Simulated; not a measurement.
# SrBr2 (Pnma): V_Br (site 2), q = −1

One charge state (−1) of a vacancy in SrBr2 (Pnma), run in a cell of 72 host atoms with 1 Br taken out.

Program: an electronic-structure code. Level of theory: plane-wave PAW DFT, PBEsol; relaxation and single points of a defect supercell at fixed charge in a uniform background. Results are calculated unless marked as measured.

This is a report of a sequence of runs, with most program output left out.

## Step 1: The structure

The cell holds 71 atoms: 24 Sr and 47 Br. Cell: a = 11.228 Å, b = 14.057 Å, c = 15.403 Å, α = 90.0°, β = 90.0°, γ = 90.0°. It derives from SrBr2 (space group Pnma). Nearest the centre at fractional (0.390, 0.583, 0.309): Sr28 at 3.12 Å, Sr50 at 3.12 Å, Sr27 at 3.12 Å, Sr26 at 3.13 Å, Br54 at 3.79 Å, Br30 at 3.79 Å, Br35 at 3.84 Å, Br53 at 3.85 Å. The cell carries charge −1.

Structure file:

```xyz
71
Lattice="11.2284 0.0000 0.0000 0.0000 14.0567 0.0000 0.0000 0.0000 15.4034" Properties=species:S:1:pos:R:3 pbc="T T T"
Sr    9.3400    1.1714    1.0496
Sr    1.8883    3.5142    6.6521
Sr    3.7258    1.1714    2.8012
Sr    7.5025    3.5142    4.9005
Br    4.3842    3.5142    4.7567
Br    6.8442    1.1714    2.9450
Br    1.4026    1.1714    4.7745
Br    1.2300    1.1714    0.9059
Br    7.0168    1.1714    6.7780
Br    9.8258    3.5142    2.9272
Br    9.9984    3.5142    6.7958
Br    4.2116    3.5142    0.9236
Sr    9.3400    1.1714    8.7513
Sr    1.8883    3.5142   14.3538
Sr    3.7258    1.1714   10.5029
Sr    7.5025    3.5142   12.6022
Br    4.3842    3.5142   12.4584
Br    6.8442    1.1714   10.6466
Br    1.4026    1.1714   12.4762
Br    1.2300    1.1714    8.6076
Br    7.0168    1.1714   14.4797
Br    9.8258    3.5142   10.6289
Br    9.9984    3.5142   14.4975
Br    4.2116    3.5142    8.6253
Sr    9.3400    5.8570    1.0496
Sr    1.8883    8.1997    6.6521
Sr    3.7258    5.8570    2.8012
Sr    7.5025    8.1997    4.9005
Br    6.8442    5.8570    2.9450
Br    1.4026    5.8570    4.7745
Br    1.2300    5.8570    0.9059
Br    7.0168    5.8570    6.7780
Br    9.8258    8.1997    2.9272
Br    9.9984    8.1997    6.7958
Br    4.2116    8.1997    0.9236
Sr    9.3400    5.8570    8.7513
Sr    1.8883    8.1997   14.3538
Sr    3.7258    5.8570   10.5029
Sr    7.5025    8.1997   12.6022
Br    4.3842    8.1997   12.4584
Br    6.8442    5.8570   10.6466
Br    1.4026    5.8570   12.4762
Br    1.2300    5.8570    8.6076
Br    7.0168    5.8570   14.4797
Br    9.8258    8.1997   10.6289
Br    9.9984    8.1997   14.4975
Br    4.2116    8.1997    8.6253
Sr    9.3400   10.5425    1.0496
Sr    1.8883   12.8853    6.6521
Sr    3.7258   10.5425    2.8012
Sr    7.5025   12.8853    4.9005
Br    4.3842   12.8853    4.7567
Br    6.8442   10.5425    2.9450
Br    1.4026   10.5425    4.7745
Br    1.2300   10.5425    0.9059
Br    7.0168   10.5425    6.7780
Br    9.8258   12.8853    2.9272
Br    9.9984   12.8853    6.7958
Br    4.2116   12.8853    0.9236
Sr    9.3400   10.5425    8.7513
Sr    1.8883   12.8853   14.3538
Sr    3.7258   10.5425   10.5029
Sr    7.5025   12.8853   12.6022
Br    4.3842   12.8853   12.4584
Br    6.8442   10.5425   10.6466
Br    1.4026   10.5425   12.4762
Br    1.2300   10.5425    8.6076
Br    7.0168   10.5425   14.4797
Br    9.8258   12.8853   10.6289
Br    9.9984   12.8853   14.4975
Br    4.2116   12.8853    8.6253
```

The host's dielectric constants go in as inputs: (3.26, 3.26, 3.29) for the electrons alone, (6.43, 6.55, 6.35) with the ions, from a response run on this crystal (DFPT, PBEsol) at that run's own cell.

The cell's shortest repeat is 11.2 Å.

## Step 2: Relaxing the atoms, PBEsol

Each atom starts 0.05 Å or so off its site in a random direction: a symmetric start keeps its symmetry, and would miss off-centre moves and Jahn–Teller distortions. Forces are taken at one point at (¼, ¼, ¼). The cell holds 1 electron more than the neutral one, with a uniform background that keeps it neutral on the whole.

Contents of qm1.relax/input.yaml:

```yaml
crystal:
  lattice:
    - [11.2283681, 0.0, 0.0]
    - [0.0, 4.68556281, 0.0]
    - [0.0, 0.0, 7.70168959]
  atoms:
    - { symbol: Sr, position: [0.83182333, 0.25, 0.13628497] }
    - { symbol: Sr, position: [0.16817667, 0.75, 0.86371503] }
    - { symbol: Sr, position: [0.33182333, 0.25, 0.36371503] }
    - { symbol: Sr, position: [0.66817667, 0.75, 0.63628497] }
    - { symbol: Br, position: [0.39045606, 0.75, 0.61762279] }
    - { symbol: Br, position: [0.60954394, 0.25, 0.38237721] }
    - { symbol: Br, position: [0.12491414, 0.25, 0.6199282] }
    - { symbol: Br, position: [0.10954394, 0.25, 0.11762279] }
    - { symbol: Br, position: [0.62491414, 0.25, 0.8800718] }
    - { symbol: Br, position: [0.87508586, 0.75, 0.3800718] }
    - { symbol: Br, position: [0.89045606, 0.75, 0.88237721] }
    - { symbol: Br, position: [0.37508586, 0.75, 0.1199282] }
  supercell: [1, 3, 2]
  defects: [{ vacancy: 28 }]
total_charge: -1
basis:
  ecutwfc: 420
  xc_grid: 2
hamiltonian:
  xc: pbesol
  pseudopotentials: { kind: paw, paw: { folder: soft_1 }, xc_functional: pbe }
kpoints:
  mp_grid: { grid: [1, 1, 1], shift: [0.25, 0.25, 0.25] }
scf:
  occupations: { method: fixed }
  max_iter: 80
output:
  forces: true
  charged_corrections: { epsilon: [3.26, 3.26, 3.29], static_epsilon: [6.43, 6.55, 6.35] }
relax:
  f_tol: 0.02
  max_steps: 80
  random_displacement: { amplitude: 0.05, seed: 1322 }
checkpoint:
  write: "../qm1.relax.run"
  compress: false
  write_wavefunctions: true
  write_every: 100000
```

Command:

```console
> dft run input.yaml --threads 4 --pin off --max-ram 15073MiB --backend cpu --events-out ev --progress --plain --runs-dir out
```

Elapsed: 3.6 min, on 4 threads of Arm Neoverse V2, shared host; peak memory 4.3 GiB.

The steps of the relaxation:

| step | energy less that of the first step (eV) | largest force component (eV/Å) |
| --- | --- | --- |
| 1 | 0.0000 | 0.5014 |
| 2 | -0.5220 | 0.2029 |
| 3 | -0.5899 | 0.0521 |
| 4 | -0.5961 | 0.0449 |
| 5 | -0.5988 | 0.0246 |
| 6 | -0.5998 | 0.0058 |

The atoms that moved most (Å, from the sites as typed, ahead of the random displacement, the mean shift of all atoms taken out):

| atom | dx | dy | dz | length |
| --- | --- | --- | --- | --- |
| Sr28 | -0.437 | 0.000 | -0.006 | 0.437 |
| Sr26 | 0.174 | 0.000 | -0.222 | 0.282 |
| Sr50 | -0.016 | -0.173 | 0.132 | 0.218 |
| Sr27 | -0.019 | 0.172 | 0.132 | 0.218 |
| Br33 | -0.206 | 0.000 | 0.053 | 0.213 |
| Br30 | -0.102 | -0.084 | -0.014 | 0.133 |
| Br54 | -0.098 | 0.084 | -0.015 | 0.130 |
| Br53 | -0.034 | 0.084 | -0.025 | 0.094 |

The largest force component ends at 0.0058 eV/Å, within the tolerance of 0.02 eV/Å. The energy fell by 0.60 eV, counted from the randomly displaced start.

Neighbours of the ideal centre at the end:

| atom | distance (Å) |
| --- | --- |
| Sr28 | 2.682 |
| Sr26 | 2.864 |
| Sr50 | 2.914 |
| Sr27 | 2.915 |
| Br47 | 3.825 |
| Br29 | 3.887 |
| Br53 | 3.891 |
| Br35 | 3.921 |
| Br54 | 3.923 |
| Br30 | 3.926 |

## Step 3: Single point on the relaxed structure

The relaxed structure is kept and the sampling changed to a 2×2×2 shifted mesh. This run also reports how far each state near the gap is spread.

The sampling is now a 2×2×2 shifted mesh.

Contents of qm1.point/input.yaml:

```yaml
crystal:
  checkpoint: "../qm1.relax.run"
  host: checkpoint
total_charge: -1
basis:
  ecutwfc: 420
  xc_grid: 2
hamiltonian:
  xc: pbesol
  pseudopotentials: { kind: paw, paw: { folder: soft_1 }, xc_functional: pbe }
kpoints:
  mp_grid: { grid: [2, 2, 2], shift: [0.5, 0.5, 0.5] }
scf:
  occupations: { method: fermi_dirac, width: 0.01 }
  max_iter: 80
output:
  forces: true
  eigenvalues: true
  charged_corrections:
    epsilon: [3.26, 3.26, 3.29]
    static_epsilon: [6.43, 6.55, 6.35]
    defect_position: [0.390456, 0.583333, 0.308811]
  eigenstates: { localisation: true }
  populations: true
  band_densities: [{ bands: [v1, v1] }, { bands: [c1, c1] }]
  write_density: true
  write_potential: true
  volumetric_format: npy
checkpoint:
  read: "../qm1.relax.run"
  write: "../qm1.point.run"
  compress: false
  write_wavefunctions: false
  write_every: 100000
```

The job ended after 4.2 min (4 threads; peak memory 12 GiB).

Under PBEsol at a 2×2×2 shifted mesh the largest force component on this structure is 0.01 eV/Å.

From eigenstates.tsv, first k-point; energies on the run's zero. The participation number counts the atoms that a state is spread over, of 71; bands count from 0.

| spin | band | energy (eV) | occupation | participation | largest share on | share |
| --- | --- | --- | --- | --- | --- | --- |
| both | 279 | 2.542 | 2.00 | 33.1 | Br59 | 0.06 |
| both | 280 | 2.573 | 2.00 | 26.8 | Br12 | 0.09 |
| both | 281 | 2.585 | 2.00 | 30.1 | Br59 | 0.07 |
| both | 282 | 2.621 | 2.00 | 10.9 | Br33 | 0.26 |
| both | 283 | 2.665 | 2.00 | 21.3 | Br33 | 0.12 |
| both | 284 | 6.572 | 2.00 | 7.4 | Sr50 | 0.19 |
| both | 285 | 7.611 | 0.00 | 62.5 | Sr27 | 0.04 |
| both | 286 | 7.698 | 0.00 | 39.1 | Sr27 | 0.07 |
| both | 287 | 7.752 | 0.00 | 38.4 | Sr26 | 0.09 |
| both | 288 | 7.786 | 0.00 | 49.7 | Sr16 | 0.05 |
| both | 289 | 7.821 | 0.00 | 51.4 | Sr50 | 0.05 |

Under PBEsol at the first k-point of a 2×2×2 shifted mesh, the highest filled state is spread over 7 of 71 atoms, and the lowest empty one, 1.04 eV above it, is spread over 62 of 71 atoms.

Valence electrons by atom (Löwdin), nearest atoms first, with the excess over far atoms of the same element, which can also hold differences between inequivalent host sites (the log counts sites from 0):

| atom | distance from the centre (Å) | electrons | excess |
| --- | --- | --- | --- |
| Sr28 | 2.68 | 8.622 | 0.212 |
| Sr26 | 2.86 | 8.623 | 0.212 |
| Sr50 | 2.91 | 8.620 | 0.210 |
| Sr27 | 2.92 | 8.620 | 0.209 |
| Br47 | 3.83 | 7.689 | 0.007 |
| Br29 | 3.89 | 7.690 | 0.008 |
| Br53 | 3.89 | 7.690 | 0.008 |
| Br35 | 3.92 | 7.697 | 0.015 |

Smooth density of the highest filled band in the ac plane at fractional y = 0.583, through the centre, with atoms of Sr and Br within 0.45 Å of it.

Ten steps, logarithmic in the rise over the least value, from '_' (0.000 Å⁻³) to '@' (0.061 Å⁻³), each cell a mean:
```
__________..____::----======--::..______________________......__
____....__....__..::::::::::....____________________________..__
____________..______......______________________________________
______________________........__________________________________
______________________..________________________________________
______________________......____________________________________
______________________....______________________________________
________________....::::::....__________________________________
______________....::::----::....________________________________
__________________....::--::..__________________________________
__............____..::::::::::..________________________________
..::--====--::____..--======::____________________________......
::--++**##**::--::__..::::::::::::....____________......__::::::
..--++**##******--==++******++++==--::..__..........::--..::::..
__......--****==**%%%%%%%%######**++::::::..--==--::..::::::..__
________..--++##%%@@@@@@@@@@@@%%%%**--**++++####++--::__________
____..::--++##%%@@@@@@@@@@@@@@@@@@%%--****++####++--::__________
____..::==++##%%@@@@@@@@@@@@@@@@@@%%++--++::::--::..____________
____..::==++**##%%@@@@@@@@@@%%%%##**++::__________..::::....____
____..::--==++****############****++--::..________....__....____
______....::----====--------------::....________________......__
__________....____..==++**==::__________________________....____
__________________::====----::__________________________________
__________________..--==++==--....______________________________
```
Columns run along a (11.2 Å), rows up along c (15.4 Å). Atoms in or near the plane, at fractional coordinates: Sr at (0.18, 0.42), Sr at (0.63, 0.32), Br at (0.86, 0.19), Br at (0.89, 0.44), Br at (0.38, 0.05), Sr at (0.17, 0.93), Sr at (0.67, 0.82), Br at (0.39, 0.81), Br at (0.88, 0.69), Br at (0.89, 0.94), Br at (0.38, 0.56).

[end of part 1 of 2]

[Logs are printed without paths, hosts, clocks, repeated set-up lines and the standing remarks that a program may print on its own settings, such as how far it seeks lower states.]

[Hosts, paths, dates, database ids (printed as entryN), source tags and the programs' standing remarks are cut or masked in the printed files.]

[A defect's name tells the site on which it was built; relaxed atoms can leave that site.]

[For some hosts the program warned that the k-mesh of the response run may be too coarse for force constants and the static dielectric constant; such warnings are not shown here.]
